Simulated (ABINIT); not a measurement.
# Pb (Lead): phonons and their coupling to the electrons, part 2 of 5

Wanted: the coupling constant λ of Pb (Lead) at ambient pressure.

ABINIT 10.8.3; DFT LDA, scalar-relativistic, plane waves, PseudoDojo norm-conserving pseudopotentials.

So far. Step 3 (Relaxation): The volume changes by -4.4 % in this run and stands -4.4 % from the first cell. Step 4 (Ground state): The cell stands at -0.38 GPa: the relaxation ran with a smoothed and higher cutoff and on another k mesh. The relaxed cell has a = 4.876 Å (conventional setting).

### 5. Zone-centre response

At q = 0 one unit cell holds all displacements. The response is solved for single atoms along the cell's directions, and symmetry skips those that follow from others. The crystal is treated as a metal, which screens a static field, so no field response is asked.

File dfpt_gamma.abi:

```

# common to the responses
getwfk_filepath "gso_WFK"
kptopt 2
nqpt 1
qpt 0.0 0.0 0.0
asr 0
chneut 0

# displacements
rfphon 1
rfatpol 1 1
rfdir 1 1 1
tolvrs 1.0d-10
prtwf 0
prtpot 1

# basis, mesh and filling
ecut 24.0
ngkpt 12 12 12
nshiftk 1
shiftk 0.0 0.0 0.0
istwfk *1
occopt 7
tsmear 0.01
nband 13
nstep 100
diemac 1000000.0
prtebands 0
prtgsr 0

# cell and atoms
acell 3*1.0 Angstrom
rprim 
    0.0 2.437870892 2.437870892
    2.437870892 0.0 2.437870892
    2.437870892 2.437870892 0.0
ntypat 1
znucl 82
natom 1
typat 1
xred 
    0.0 0.0 0.0
pp_dirpath "./pseudo"
pseudos "Pb.upf"
```

Launch:

```
$ OMP_NUM_THREADS=1 mpirun -n 8 abinit dfpt_gamma.abi > dfpt_gamma.log
```

Numbers of over 12 decimals in the logs are rounded to 6 here.

dfpt_gamma.abo, the main output file:

```text
[banners, grids, parts of the stress and lines that vanish by symmetry left out]
- input  file    -> dfpt_gamma.abi
- output file    -> dfpt_gamma.abo
- root for input  files -> dfpt_gammai
- root for output files -> dfpt_gammao

 Symmetries : space group Fm -3 m (#225); Bravais cF (face-center cubic)
================================================================================
 Values of the parameters that define the memory need of the present run (RF).
     intxc =       0      iscf =       7    lmnmax =       6     lnmax =       6
     mgfft =      30  mpssoang =       3    mqgrid =    3001     natom =       1
  nloc_mem =       1    nspden =       1   nspinor =       1    nsppol =       1
      nsym =      48    n1xccc =    2501    ntypat =       1    occopt =       7
   xclevel =       1
-    mband =          13        mffmem =           1         mkmem =         109
-   mkqmem =         109        mk1mem =         109           mpw =        1113
      nfft =       27000          nkpt =         868
- my_mband =          13
================================================================================
================================================================================

--------------------------------------------------------------------------------
------------- Echo of variables that govern the present computation ------------
--------------------------------------------------------------------------------
-
- outvars: echo of selected default values
-   iomode0 =  0 , fftalg0 =312 , wfoptalg0 =  0
-
- outvars: echo of global parameters not present in the input file
-  max_nthreads =    1
-
 -outvars: echo values of preprocessed input variables --------
            acell      1.8897261259E+00  1.8897261259E+00  1.8897261259E+00 Bohr
              amu      2.07200000E+02
              asr           0
           chneut           0
             ecut      2.40000000E+01 Hartree
-          fftalg         312
           istwfk        1    0    0    0    0    0    1    0    0    0
                         0    0    0    0    0    0    0    0    0    0
                         0    0    0    0    0    0    0    0    0    0
                         0    0    0    0    0    0    0    0    0    0
                         0    0    0    0    0    0    0    0    0    0
                       outvar_i_n : Printing only first  50 k-points.
              ixc       -1012
              kpt      0.00000000E+00  0.00000000E+00  0.00000000E+00
                       8.33333333E-02  0.00000000E+00  0.00000000E+00
                       1.66666667E-01  0.00000000E+00  0.00000000E+00
                       2.50000000E-01  0.00000000E+00  0.00000000E+00
                       [...]
                       outvar_i_n : Printing only first  50 k-points.
           kptopt           2
         kptrlatt       12    0    0      0   12    0      0    0   12
          kptrlen      7.81818267E+01
P           mkmem         109
P          mkqmem         109
P          mk1mem         109
            natom           1
            nband          13
           nbdbuf           2
            ngfft          30      30      30
             nkpt         868
             nqpt           1
            nstep         100
             nsym          48
           ntypat           1
              occ      2.000000  2.000000  2.000000  2.000000  2.000000  2.000000
                       2.000000  0.000000  0.000000  0.000000  0.000000  0.000000
                       0.000000
                       2.000000  2.000000  2.000000  2.000000  2.000000  2.000000
                       [...]
                       prtocc : prtvol=0, do not print more k-points.
           occopt           7
        optdriver           1
        prtebands           0
           prtgsr           0
           prtpot           1
            prtwf           0
           rfphon           1
            rprim      0.0000000000E+00  2.4378708920E+00  2.4378708920E+00
                       2.4378708920E+00  0.0000000000E+00  2.4378708920E+00
                       2.4378708920E+00  2.4378708920E+00  0.0000000000E+00
          spgroup         225
           symrel      1  0  0   0  1  0   0  0  1      -1  0  0   0 -1  0   0  0 -1
                       0 -1  1   0 -1  0   1 -1  0       0  1 -1   0  1  0  -1  1  0
                      -1  0  0  -1  0  1  -1  1  0       1  0  0   1  0 -1   1 -1  0
                       0  1 -1   1  0 -1   0  0 -1       0 -1  1  -1  0  1   0  0  1
                       [...]
           tolvrs      1.00000000E-10
            typat      1
              wtk        0.00058    0.00116    0.00116    0.00116    0.00116    0.00116
                         0.00058    0.00116    0.00116    0.00116    0.00116    0.00116
                         0.00116    0.00116    0.00116    0.00116    0.00116    0.00116
                         0.00116    0.00116    0.00116    0.00116    0.00116    0.00116
                       [...]
                       outvars : Printing only first  50 k-points.
            znucl       82.00000

================================================================================

 chkinp: Checking input parameters for consistency.

================================================================================
== DATASET  1 ==================================================================
-   mpi_nproc: 8, omp_nthreads: 1 (-1 if OMP is not activated)

--- !DatasetInfo
iteration_state: {dtset: 1, }
dimensions: {natom: 1, nkpt: 868, mband: 13, nsppol: 1, nspinor: 1, nspden: 1, mpw: 1113, }
cutoff_energies: {ecut:  24.0, pawecutdg:  -1.0, }
electrons: {nelect:   1.40000000E+01, charge:   0.00000000E+00, occopt:   7.00000000E+00, tsmear:   1.00000000E-02, }
meta: {optdriver: 1, rfphon: 1, }
...

 mkfilename: getwfk from: gso_WFK

 Real(R)+Recip(G) space primitive vectors, cartesian coordinates (Bohr,Bohr^-1):
 R(1)=  0.0000000  4.6069083  4.6069083  G(1)= -0.1085327  0.1085327  0.1085327
 R(2)=  4.6069083  0.0000000  4.6069083  G(2)=  0.1085327 -0.1085327  0.1085327
 R(3)=  4.6069083  4.6069083  0.0000000  G(3)=  0.1085327  0.1085327 -0.1085327
 Unit cell volume ucvol=  1.9555040E+02 bohr^3
 Angles (23,13,12)=  6.00000000E+01  6.00000000E+01  6.00000000E+01 degrees
 setup1 : take into account q-point for computing boxcut.

 getcut: wavevector=  0.0000  0.0000  0.0000  ngfft=  30  30  30
         ecut(hartree)=     24.000   => boxcut(ratio)=   2.09030

--- Pseudopotential description ------------------------------------------------
- pspini: atom type   1  psp file is ./pseudo/Pb.upf

   6.17979109E+02                                ecore*ucvol(ha*bohr**3)
--------------------------------------------------------------------------------

 ==>  initialize data related to q vector <==

 The list of irreducible perturbations for this q vector is:
    1)    idir= 1    ipert=   1

================================================================================

 The perturbation idir=   2  ipert=   1 is
 symmetric of a previously calculated perturbation.
 So, its SCF calculation is not needed.

 The perturbation idir=   3  ipert=   1 is
 symmetric of a previously calculated perturbation.
 So, its SCF calculation is not needed.

--------------------------------------------------------------------------------
 Perturbation wavevector (in red.coord.)   0.000000  0.000000  0.000000
 Perturbation : displacement of atom   1   along direction   1
 Found     4 symmetries that leave the perturbation invariant.
 symkpt : the number of k-points, thanks to the symmetries,
 is reduced to   280 .

--------------------------------------------------------------------------------

--------------------------------------------------------------------------------

 dfpt_looppert : total number of electrons, from k and k+q
  fully or partially occupied states are    1.400000E+01 and    1.400000E+01.
 Initialisation of the first-order wave-functions :
  ireadwf=   0

--- !BeginCycle
iteration_state: {dtset: 1, }
solver: {iscf: 7, nstep: 100, nline: 4, wfoptalg: 0, }
tolerances: {tolvrs: 1.00E-10, }
...

     iter   2DEtotal(Ha)        deltaE(Ha) residm    vres2
-ETOT  1   1.333162     -7.894E+03 1.229E+01 6.270E+01
 ETOT  2  2.09893878297862E-03 -1.331E+00 6.331E-02 1.386E+01
 ETOT  3 -7.05679856775987E-03 -9.156E-03 4.536E-03 1.847E-01
 ETOT  4 -7.14531428468490E-03 -8.852E-05 1.101E-03 5.528E-02
 ETOT  5 -7.16819922138257E-03 -2.288E-05 7.585E-05 2.167E-05
 ETOT  6 -7.16821255457489E-03 -1.333E-08 2.460E-05 6.956E-07
 ETOT  7 -7.16821278376756E-03 -2.292E-10 1.949E-06 4.987E-08
 ETOT  8 -7.16821282014735E-03 -3.729E-11 4.976E-07 7.030E-10
 ETOT  9 -7.16821286744107E-03 -4.729E-11 6.959E-08 1.539E-12

 At SCF step    9       vres2   =  1.54E-12 < tolvrs=  1.00E-10 =>converged.
================================================================================

 ----iterations are completed or convergence reached----

 Mean square residual over all n,k,spin=   81.084E-12; max=  69.589E-09

 Thirteen components of 2nd-order total energy (hartree) are
 1,2,3: 0th-order hamiltonian combined with 1st-order wavefunctions
     kin0=   9.51106977E+03 eigvalue=   7.53932542E+02  local=  -4.95913703E+03
 4,5,6: 1st-order hamiltonian combined with 1st and 0th-order wfs
 loc psp =  -2.16969487E+03  Hartree=   6.79529831E+02     xc=  -1.21684965E+02
 note that "loc psp" includes a xc core correction that could be resolved
 7,8,9: eventually, occupation + non-local contributions
    edocc=   5.75384447E+01     enl0=   1.97419054E+03   enl1=  -1.36211834E+04
 1-9 gives the relaxation energy (to be shifted if some occ is /=2.0)
   erelax=  -7.89543913E+03
 10,11,12 Non-relaxation  contributions : frozen-wavefunctions and Ewald
 fr.local=   1.02850929E+03 fr.nonlo=   6.81058513E+03  Ewald=   0.00000000E+00
 13,14 Frozen wf xc core corrections (1) and (2)
 frxc 1  =  -3.06916412E+02  frxc 2 =   3.63253952E+02
 Resulting in :
 2DEtotal=   -0.7168212869E-02 Ha. Also 2DEtotal=   -0.195057009079E+00 eV
    (2DErelax=   -7.8954391318E+03 Ha. 2DEnonrelax=    7.8954319636E+03 Ha)
    (  non-var. 2DEtotal :   -7.1686922348E-03 Ha)

================================================================================

 ---- first-order wavefunction calculations are completed ----

 ==> Compute Derivative Database <==

  2nd-order matrix (non-cartesian coordinates, masses not included,
   asr not included )
     j1       j2             matrix element
  dir pert dir pert     real part     imaginary part

   1    1   1    1        -0.0071686923         0.0000000000
   1    1   2    1        -0.0035843462         0.0000000000
   1    1   3    1        -0.0035843461         0.0000000000
   1    1   2    3         0.0000000000         0.0000000000
   1    1   3    3         0.0000000000         0.0000000000

   2    1   1    1        -0.0035843461         0.0000000000
   2    1   2    1        -0.0071686923         0.0000000000
   2    1   3    1        -0.0035843461         0.0000000000
   2    1   1    3         0.0000000000         0.0000000000
   2    1   3    3         0.0000000000         0.0000000000

   3    1   1    1        -0.0035843462         0.0000000000
   3    1   2    1        -0.0035843461         0.0000000000
   3    1   3    1        -0.0071686923         0.0000000000
   3    1   1    3         0.0000000000         0.0000000000
   3    1   2    3         0.0000000000         0.0000000000

   1    3   2    1         0.0000000000         0.0000000000
   1    3   3    1         0.0000000000         0.0000000000

   2    3   1    1         0.0000000000         0.0000000000
   2    3   3    1         0.0000000000         0.0000000000

   3    3   1    1         0.0000000000         0.0000000000
   3    3   2    1         0.0000000000         0.0000000000

  Dynamical matrix, in cartesian coordinates,
   if specified in the inputs, asr has been imposed
     j1       j2             matrix element
  dir pert dir pert     real part    imaginary part

   1    1   1    1        -0.0001688849         0.0000000000
   1    1   2    1        -0.0000000000         0.0000000000
   1    1   3    1        -0.0000000000         0.0000000000

   2    1   1    1        -0.0000000000         0.0000000000
   2    1   2    1        -0.0001688849         0.0000000000
   2    1   3    1         0.0000000000         0.0000000000

   3    1   1    1        -0.0000000000         0.0000000000
   3    1   2    1         0.0000000000         0.0000000000
   3    1   3    1        -0.0001688849         0.0000000000

  Phonon wavevector (reduced coordinates) :  0.00000  0.00000  0.00000
 Phonon energies in Hartree :
  -2.114562E-05 -2.114562E-05 -2.114562E-05
 Phonon frequencies in cm-1    :
- -4.640928E+00 -4.640928E+00 -4.640928E+00

== END DATASET(S) ==============================================================
================================================================================

 -outvars: echo values of variables after computation
            acell      1.8897261259E+00  1.8897261259E+00  1.8897261259E+00 Bohr
           etotal     -7.1682128674E-03
            fcart      0.0000000000E+00  0.0000000000E+00  0.0000000000E+00
           strten      0.0000000000E+00  0.0000000000E+00  0.0000000000E+00
================================================================================
```

Run time: 18 s. Hardware: 8 MPI ranks of Arm Neoverse V1, shared host.

With one atom there are acoustic modes alone, which should vanish; they come out at 4.64 cm⁻¹ in size, the error that the sum rule removes later.

### 6. Phonons on a q mesh

Linear response treats each wavevector of the 4×4×4 mesh in the unit cell; the first-order potentials are kept for the electron-phonon matrix elements.

File dfpt_q.abi:

```
ndtset 7

# wavevectors
qpt1 0.25 0.0 0.0
qpt2 0.5 0.0 0.0
qpt3 0.25 0.25 0.0
qpt4 0.5 0.25 0.0
qpt5 -0.25 0.25 0.0
qpt6 0.5 0.5 0.0
qpt7 -0.25 0.5 0.25

# displacements
getwfk_filepath "gso_WFK"
getwfq_filepath "gso_WFK"
kptopt 3
nqpt 1
rfphon 1
rfatpol 1 1
rfdir 1 1 1
tolvrs 1.0d-10
prtwf 0
prtpot 1

# basis, mesh and filling
ecut 24.0
ngkpt 12 12 12
nshiftk 1
shiftk 0.0 0.0 0.0
istwfk *1
occopt 7
tsmear 0.01
nband 13
nstep 100
diemac 1000000.0
prtebands 0
prtgsr 0

# cell and atoms
acell 3*1.0 Angstrom
rprim 
    0.0 2.437870892 2.437870892
    2.437870892 0.0 2.437870892
    2.437870892 2.437870892 0.0
ntypat 1
znucl 82
natom 1
typat 1
xred 
    0.0 0.0 0.0
pp_dirpath "./pseudo"
pseudos "Pb.upf"
```

Launch:

```
$ OMP_NUM_THREADS=1 mpirun -n 8 abinit dfpt_q.abi > dfpt_q.log
```

dfpt_q.abo, the main output file:

```text
[banners, grids, parts of the stress and lines that vanish by symmetry left out]
- input  file    -> dfpt_q.abi
- output file    -> dfpt_q.abo
- root for input  files -> dfpt_qi
[...]
DATASET    1 : space group Fm -3 m (#225); Bravais cF (face-center cubic)
[...]
nfft =       27000          nkpt =        1728
[...]
DATASET    2 : space group Fm -3 m (#225); Bravais cF (face-center cubic)
[...]
nfft =       27000          nkpt =        1728
[...]
DATASET    3 : space group Fm -3 m (#225); Bravais cF (face-center cubic)
[...]
nfft =       27000          nkpt =        1728
[...]
DATASET    4 : space group Fm -3 m (#225); Bravais cF (face-center cubic)
[...]
nfft =       27000          nkpt =        1728
[...]
DATASET    5 : space group Fm -3 m (#225); Bravais cF (face-center cubic)
[...]
nfft =       27000          nkpt =        1728
[...]
DATASET    6 : space group Fm -3 m (#225); Bravais cF (face-center cubic)
[...]
nfft =       27000          nkpt =        1728
[...]
DATASET    7 : space group Fm -3 m (#225); Bravais cF (face-center cubic)
[...]
nfft =       27000          nkpt =        1728
[...]
== DATASET  1 ==================================================================
[...]
cutoff_energies: {ecut:  24.0, pawecutdg:  -1.0, }
[...]
Perturbation : displacement of atom   1   along direction   1
[...]
-ETOT  1   2.570312     -8.237E+03 1.253E+01 1.007E+04
 ETOT  2  0.794968     -1.775E+00 1.138E+00 9.070E+01
 ETOT  3  0.784009     -1.096E-02 8.975E-02 1.319E+00
 ETOT  4  0.783453     -5.556E-04 1.627E-01 1.911E+00
 ETOT  5  0.783255     -1.984E-04 3.443E-02 6.283E-03
[...]
At SCF step   11       vres2   =  1.26E-11 < tolvrs=  1.00E-10 =>converged.
[...]
Perturbation : displacement of atom   1   along direction   2
[...]
-ETOT  1   1.538367     -7.906E+03 1.254E+01 6.735E+01
[...]
At SCF step    9       vres2   =  1.51E-11 < tolvrs=  1.00E-10 =>converged.
[...]
Phonon wavevector (reduced coordinates) :  0.25000  0.00000  0.00000
 Phonon energies in Hartree :
[...]
Phonon frequencies in cm-1    :
-  2.441223E+01  2.441223E+01  5.687053E+01
[...]
== DATASET  2 ==================================================================
[...]
cutoff_energies: {ecut:  24.0, pawecutdg:  -1.0, }
[...]
Perturbation : displacement of atom   1   along direction   1
[...]
-ETOT  1   2.698804     -8.225E+03 1.280E+01 1.088E+02
[...]
At SCF step   10       vres2   =  2.75E-11 < tolvrs=  1.00E-10 =>converged.
[...]
Perturbation : displacement of atom   1   along direction   2
[...]
-ETOT  1   1.718704     -7.918E+03 1.247E+01 7.556E+01
[...]
At SCF step    9       vres2   =  5.33E-11 < tolvrs=  1.00E-10 =>converged.
[...]
Phonon wavevector (reduced coordinates) :  0.50000  0.00000  0.00000
 Phonon energies in Hartree :
[...]
Phonon frequencies in cm-1    :
-  3.387204E+01  3.387204E+01  7.597778E+01
[...]
== DATASET  3 ==================================================================
[...]
cutoff_energies: {ecut:  24.0, pawecutdg:  -1.0, }
[...]
Perturbation : displacement of atom   1   along direction   1
[...]
-ETOT  1   2.366233     -8.140E+03 1.278E+01 3.764E+03
[...]
Phonon wavevector (reduced coordinates) :  0.25000  0.25000  0.00000
 Phonon energies in Hartree :
[...]
Phonon frequencies in cm-1    :
-  3.634978E+01  3.634978E+01  6.005988E+01
[...]
== DATASET  4 ==================================================================
[...]
cutoff_energies: {ecut:  24.0, pawecutdg:  -1.0, }
[...]
Perturbation : displacement of atom   1   along direction   1
[...]
-ETOT  1   2.658854     -8.177E+03 1.300E+01 2.895E+02
[...]
Perturbation : displacement of atom   1   along direction   2
[...]
-ETOT  1   2.296579     -8.020E+03 1.253E+01 1.710E+02
[...]
Perturbation : displacement of atom   1   along direction   3
[...]
-ETOT  1   1.884929     -7.948E+03 1.250E+01 6.873E+01
[...]
Phonon wavevector (reduced coordinates) :  0.50000  0.25000  0.00000
 Phonon energies in Hartree :
[...]
Phonon frequencies in cm-1    :
-  4.094410E+01  5.402773E+01  6.926349E+01
[...]
== DATASET  5 ==================================================================
[...]
cutoff_energies: {ecut:  24.0, pawecutdg:  -1.0, }
[...]
Perturbation : displacement of atom   1   along direction   1
[...]
-ETOT  1   2.308310     -8.057E+03 1.258E+01 4.641E+02
[...]
Perturbation : displacement of atom   1   along direction   3
[...]
-ETOT  1   1.746063     -7.919E+03 1.251E+01 6.827E+01
[...]
Phonon wavevector (reduced coordinates) : -0.25000  0.25000  0.00000
 Phonon energies in Hartree :
[...]
Phonon frequencies in cm-1    :
-  3.517108E+01  5.378614E+01  6.623754E+01
[...]
== DATASET  6 ==================================================================
[...]
cutoff_energies: {ecut:  24.0, pawecutdg:  -1.0, }
[...]
Perturbation : displacement of atom   1   along direction   1
[...]
-ETOT  1   2.347668     -8.117E+03 1.290E+01 4.987E+01
[...]
Phonon wavevector (reduced coordinates) :  0.50000  0.50000  0.00000
 Phonon energies in Hartree :
[...]
Phonon frequencies in cm-1    :
-  3.674799E+01  3.674799E+01  7.032502E+01
[...]
== DATASET  7 ==================================================================
[...]
cutoff_energies: {ecut:  24.0, pawecutdg:  -1.0, }
[...]
Perturbation : displacement of atom   1   along direction   1
[...]
-ETOT  1   2.301535     -8.055E+03 1.280E+01 5.061E+01
[...]
At SCF step   10       vres2   =  4.31E-11 < tolvrs=  1.00E-10 =>converged.
[...]
Perturbation : displacement of atom   1   along direction   2
[...]
-ETOT  1   2.398970     -8.105E+03 1.278E+01 3.636E+01
[...]
ETOT  9   1.111691     -2.547E-11 1.512E+00 2.172E-09
 ETOT 10   1.111691      1.819E-12 3.524E+00 1.974E-12
 At SCF step   10       vres2   =  1.97E-12 < tolvrs=  1.00E-10 =>converged.
[...]
Phonon wavevector (reduced coordinates) : -0.25000  0.50000  0.25000
 Phonon energies in Hartree :
[...]
Phonon frequencies in cm-1    :
-  5.197973E+01  5.775632E+01  5.775632E+01
[...]
fcart7     0.0000000000E+00  0.0000000000E+00  0.0000000000E+00
       
================================================================================
```

Run time: 19 min. Hardware: 8 MPI ranks.

This step gave:

| Property | Result |
| --- | --- |
| lowest mode on the q mesh (acoustic ones at the zone centre apart) | 24.41 cm⁻¹ |

Frequencies (cm⁻¹) before the sum rule at the irreducible wavevectors but Γ, which is solved apart; negative means imaginary. Frequencies by wavevector:

```tsv
q (fractions)	star	mode 1	mode 2	mode 3
0.25 0 0	8	24.41	24.41	56.87
0.5 0 0	4	33.87	33.87	75.98
0.25 0.25 0	6	36.35	36.35	60.06
0.5 0.25 0	24	40.94	54.03	69.26
-0.25 0.25 0	12	35.17	53.79	66.24
0.5 0.5 0	3	36.75	36.75	70.33
-0.25 0.5 0.25	6	51.98	57.76	57.76
```

(Part 2 of 5 ends here.)

[Host names and launcher messages were left out of these logs when they were recorded.]

[Logs are printed without paths, hosts, clocks, repeated set-up lines and the standing remarks that a program may print on its own settings, such as how far it seeks lower states.]

[Hosts, paths, dates, database ids (printed as entryN), source tags and the programs' standing remarks are cut or masked in the printed files.]
